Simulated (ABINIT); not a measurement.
BaS (Fm-3m), treated twice.

```cif
data_structure
_symmetry_space_group_name_H-M 'P 1'
_symmetry_Int_Tables_number 1
_cell_length_a 4.5166
_cell_length_b 4.5166
_cell_length_c 4.5166
_cell_angle_alpha 60.000
_cell_angle_beta 60.000
_cell_angle_gamma 60.000
_cell_volume 65.15
loop_
_atom_site_label
_atom_site_type_symbol
_atom_site_fract_x
_atom_site_fract_y
_atom_site_fract_z
_atom_site_occupancy
Ba1 Ba 0.00000 0.00000 0.00000 1
S2 S 0.50000 0.50000 0.50000 1
```

The cell and positions come from the Crystallography Open Database and are kept as given unless a step says otherwise. Spin-orbit coupling is left out unless a run names it.

The first (ABINIT, G0W0 on PBE, norm-conserving files, 4×4×4 mesh, 558 bands, screening to 304.8 eV, Godby-Needs plasmon pole) moved the gap on the mesh from 2.15 eV to 3.62 eV.

**Question.** What gap does the second give (ABINIT, G0W0 on PBE, norm-conserving files, 4×4×4 mesh, 558 bands, screening to 304.8 eV, analytic continuation)?

3.58 eV, that is −0.03 eV from the first. These two treatments agree here; that need not hold for other pole counts or grids.

In the G0W0 run levels were corrected at 2 k points alone, so a gap called «on the mesh» is the least over those, and an edge elsewhere would be missed.

The many-body steps are scalar-relativistic: spin-orbit coupling is not in them.

Measured cost of this study's runs, whether or not they are used above (ABINIT, PBE, BaS, 2 atoms, k-mesh 4×4×4, cutoff 20 Ha), all on 4 MPI ranks of Intel Xeon 6975P-C (Granite Rapids), shared host:

| run | bands | screening cutoff | frequencies | wall time |
| --- | --- | --- | --- | --- |
| states at fixed density | 566 | – | – | 9.1 s |
| screening | 558 | 11.2 Ha | plasmon pole | 3 min |
| G0W0 self-energy | 558 | 11.2 Ha | plasmon pole | 9.1 min |
| screening | 558 | 11.2 Ha | – | 29 min |
| G0W0 self-energy | 558 | 11.2 Ha | – | 3 min |

Each time is that of one step. Some steps read the files of earlier runs, which need not all be listed here.

[Paths, hosts, dates, memory and timing lines, banners, echoed tables and standing remarks are left out of the program output.]

[Logs are printed without paths, hosts, clocks, repeated set-up lines and the standing remarks that a program may print on its own settings, such as how far it seeks lower states.]

[Runs of the session that timed out or met a known fault of the program may be left out.]

[Hosts, paths, dates, database ids (printed as entryN), source tags and the programs' standing remarks are cut or masked in the printed files.]

[G0W0 gaps are taken among the corrected bands and points alone; a level outside them can change the order at an edge.]

[Where the unnamed code stands beside ABINIT at settings called matched, ABINIT's density can come from a denser mesh and the files from another edition; pairs whose starting gaps differed by over 0.03 eV were left out, so agreement reads better than it is.]
